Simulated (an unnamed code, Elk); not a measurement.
## Energy-loss spectra of ScF (model structure) at finite momentum

What would EELS show for ScF (model structure) at finite q? The structure is a model built here, which may or may not match a known phase. It was built so: All Cl replaced by F and Y replaced by Sc in the R-3m structure of YCl. The cell is first relaxed with the unnamed code.

Method: DFT, PBE, all-electron APW+lo, Dirac cores, scalar-relativistic bands, RPA, finite momentum transfer, in Elk 11.2.3 (patched build).

This is a report of a sequence of runs, with most program output left out.

### 1. The starting structure

It takes space group R-3m (No. 166, trigonal). Conventional cell: a = 3.001 Å, b = 3.001 Å, c = 22.011 Å, α = 90.00°, β = 90.00°, γ = 120.00°. Sc has 3 F at 2.20 Å nearest. Nearest to F lie 3 Sc at 2.20 Å. All Cl replaced by F and Y replaced by Sc in the R-3m structure of YCl. Farther neighbours and most contacts between anions are not listed.

### 2. Relaxation

Spectra hang on bond lengths, so the cell is first brought to its minimum.

This step: DFT, PBE, plane-wave PAW, default files, scalar-relativistic, relaxation (unnamed code).

The input, input.yaml:

```yaml
crystal:
  lattice:
    - [1.5002774827, 0.8661856085, 7.33685788]
    - [-1.5002774827, 0.8661856085, 7.33685788]
    - [0.0, -1.7323712169, 7.33685788]
  atoms:
    - { symbol: Sc, position: [0.78317, 0.78317, 0.78317] }
    - { symbol: Sc, position: [0.21683, 0.21683, 0.21683] }
    - { symbol: F, position: [0.6117, 0.6117, 0.6117] }
    - { symbol: F, position: [0.3883, 0.3883, 0.3883] }
kpoints:
  mp_grid: { grid: [9, 9, 9] }
scf:
  occupations: { method: fermi_dirac, width: 0.05 }
hamiltonian:
  xc: pbe
output:
  forces: true
  stress: true
relax:
  f_tol: 0.02
  max_steps: 50
  cell: {}
```

On the command line:

```
> dft run input.yaml --threads 2 --pin off --max-ram 5120MiB --backend cpu --events-out ev --progress --plain --runs-dir out
```

Elapsed: 38 s, on 2 threads of Intel Xeon Platinum 8488C (Sapphire Rapids), shared host; peak memory 0.48 GiB.

Step by step:

| step | energy less that of the first step (eV) | largest force component (eV/Å) | pressure (GPa) | volume (Å³) |
| --- | --- | --- | --- | --- |
| 1 | 0.0000 | 3.3570 | 14.70 | 57.21 |
| 2 | -0.9380 | 0.4801 | 3.17 | 64.91 |
| 3 | -1.0360 | 0.3141 | 1.46 | 67.25 |
| 4 | -1.0759 | 0.0905 | 0.62 | 66.93 |
| 5 | -1.0819 | 0.0387 | 0.33 | 66.36 |
| 6 | -1.0812 | 0.0633 | -0.59 | 66.60 |
| 7 | -1.0824 | 0.0108 | 0.01 | 66.39 |
| 8 | -1.0835 | 0.0049 | 0.00 | 66.08 |
| 9* | -1.1695 | 0.0014 | 1.94 | 66.08 |
| 10 | -1.1803 | 0.0163 | 0.31 | 67.85 |
| 11 | -1.1793 | 0.0030 | 0.02 | 68.36 |
| 12 | -1.1786 | 0.0021 | -0.01 | 68.60 |
| 13* | -1.1860 | 0.0024 | 0.04 | 68.60 |
| 14 | -1.1856 | 0.0027 | 0.00 | 68.80 |
| 15* | -1.1861 | 0.0027 | 0.01 | 68.80 |

Relaxation steps marked * repeat the geometry before them on a plane-wave basis chosen anew for their cell, so energy and pressure can jump there. Relaxation step 6 was tried and not accepted.

The run keeps the 12 symmetry operations that it works with, so distortions that break them were not tested.

| conventional cell, symmetrised | before | after | change |
| --- | --- | --- | --- |
| a (Å) | 3.001 | 3.317 | +10.5 % |
| b (Å) | 3.001 | 3.317 | +10.5 % |
| c (Å) | 22.011 | 21.661 | -1.6 % |
| volume (Å³/atom) | 14.30 | 17.20 | +20.3 % |

The atoms that moved most (Å, as changes of fractional coordinates times the final cell):

| atom | dx | dy | dz | length |
| --- | --- | --- | --- | --- |
| Sc1 | 0.000 | 0.000 | -0.188 | 0.188 |
| Sc2 | 0.000 | 0.000 | 0.188 | 0.188 |
| F4 | 0.000 | 0.000 | 0.064 | 0.064 |
| F3 | 0.000 | 0.000 | -0.064 | 0.064 |

Final coordinates:

```xyz
4
Lattice="1.6585 0.9575 7.2204 -1.6585 0.9575 7.2204 0.0000 -1.9151 7.2204" Properties=species:S:1:pos:R:3 pbc="T T T"
Sc    0.0000    0.0000   16.7765
Sc    0.0000    0.0000    4.8848
F     0.0000    0.0000   13.1859
F     0.0000    0.0000    8.4754
```

The relaxation ends with a largest force component of 0.0027 eV/Å and a pressure of 0.01 GPa.

### 3. Ground state

First the ground state: is it a metal or has it a gap?

This step: DFT, PBE, all-electron APW+lo, Dirac cores, scalar-relativistic bands, ground state (Elk 11.2.3 (patched build)).

The input, elk.in:

```
tasks
  0
  120

xctype
  20

nempty
  8

lorbcnd
  .true.

rgkmax
  7.0

swidth
  0.0018375

maxscl
  100

epsengy
  1e-05

sppath
  './'

avec
  3.134083709129 1.809464073160 13.644657173117
  -3.134083709129 1.809464073160 13.644657173117
  0.000000000000 -3.618928146226 13.644657173130

atoms
  2
  'Sc.in'
  2
  0.774490986300 0.774490986300 0.774490986300   0.000 0.000 0.000
  0.225509013700 0.225509013700 0.225509013700   0.000 0.000 0.000
  'F.in'
  2
  0.608730220500 0.608730220500 0.608730220500   0.000 0.000 0.000
  0.391269779500 0.391269779500 0.391269779500   0.000 0.000 0.000

ngridk
  7 7 7

vkloff
  0.2500 0.5000 0.6250
```

On the command line:

```
> OMP_NUM_THREADS=2 elk
```

Numbers from this step:

* total energy: -1728 Ha
* Fermi energy: 5.192 eV
* DOS at the Fermi level: 6.666 states/eV/cell

There are states at the Fermi level within the smearing, so the occupations stay smeared.

### 4. Loss at finite momentum

At finite momentum transfer the loss function −Im 1/ε shows plasmons and single-particle transitions.

This step: DFT, PBE, all-electron APW+lo, Dirac cores, scalar-relativistic bands, RPA, finite momentum transfer (Elk 11.2.3 (patched build)).

elk.in, as its differences from that of step 3:

```diff
@@ -1,4 +1,12 @@
 tasks
-  0
-  120
+  320
+
+fxctype
+  1
+
+gmaxrf
+  1.5
+
+vecql
+  0.142857142857 0.000000000000 0.000000000000
 
@@ -17,9 +25,7 @@
 swidth
-  0.0018375
+  0.0036749
 
-maxscl
-  100
-
-epsengy
-  1e-05
+wplot
+  400 100 0
+  0.0 1.10248
```

On the command line:

```
> OMP_NUM_THREADS=2 elk
```

Numbers from this step:

- centre of weight of the strongest loss peak in the window: 12.89 eV

The loss function −Im 1/ε(q,E), q = 0.32 Å⁻¹ has structure finer than the step of the table below, so its rows give means over 0.5 eV, whole bins alone (the curve runs from 0.075 to 24 eV). Peaks (eV: height): 0.97: 0.340, 6.60: 0.852, 12.90: 1.52.

|q| = 0.32 Å⁻¹. The momentum lies along (0.86, 0.50, 0.13); shown as far as the bands summed reach, 24 eV; sum at mesh points, not converged in k. Loss function −Im 1/ε(q,E), q = 0.32 Å⁻¹ against energy loss; means over each step:

energy loss (eV), loss function −Im 1/ε(q,E), q = 0.32 Å⁻¹ and a bar:
```
      0.5       0.05 
      1.0       0.21 ###
      1.5       0.06 
      2.0       0.08 #
      2.5       0.12 ##
      3.0       0.13 ##
      3.5       0.21 ###
      4.0       0.20 ###
      4.5       0.24 ####
      5.0       0.26 #####
      5.5       0.35 ######
      6.0       0.44 ########
      6.5       0.61 ############
      7.0       0.30 #####
      7.5       0.34 ######
      8.0       0.33 ######
      8.5       0.27 #####
      9.0       0.29 #####
      9.5       0.28 #####
     10.0       0.30 #####
     10.5       0.43 ########
     11.0       0.44 ########
     11.5       0.62 ############
     12.0       0.96 ###################
     12.5       1.37 ############################
     13.0       1.48 ##############################
     13.5       1.24 #########################
     14.0       0.79 ################
     14.5       0.75 ###############
     15.0       0.69 #############
     15.5       0.70 ##############
     16.0       0.62 ############
     16.5       0.62 ############
     17.0       0.58 ###########
     17.5       0.55 ###########
     18.0       0.58 ###########
     18.5       0.56 ###########
     19.0       0.58 ###########
     19.5       0.53 ##########
     20.0       0.39 #######
     20.5       0.31 #####
     21.0       0.35 ######
     21.5       0.34 ######
     22.0       0.36 #######
     22.5       0.41 ########
     23.0       0.46 #########
     23.5       0.49 #########
```

### 5. What came out

| Property | Result |
| --- | --- |
| centre of weight of the strongest loss peak in the window (loss at finite momentum, q = 0.32 per Å) | 12.9 eV |

In words: At q = 0.32 Å⁻¹ the loss function has distinct maxima near 6.0 eV, 6.6 eV, 12.9 eV and 19.3 eV. Heights and fine structure depend on the k-mesh and the broadening typed. The window ends at 24 eV, and stronger loss can lie above it. Besides steps told in other documents, this task had 3 runs with a known fault of program or setting; those not told in a step above aren't shown.

[Machine, clock and banner lines and Python warnings are left out of the logs.]

[Logs are printed without paths, hosts, clocks, repeated set-up lines and the standing remarks that a program may print on its own settings, such as how far it seeks lower states.]

[Hosts, paths, dates, database ids (printed as entryN), source tags and the programs' standing remarks are cut or masked in the printed files.]
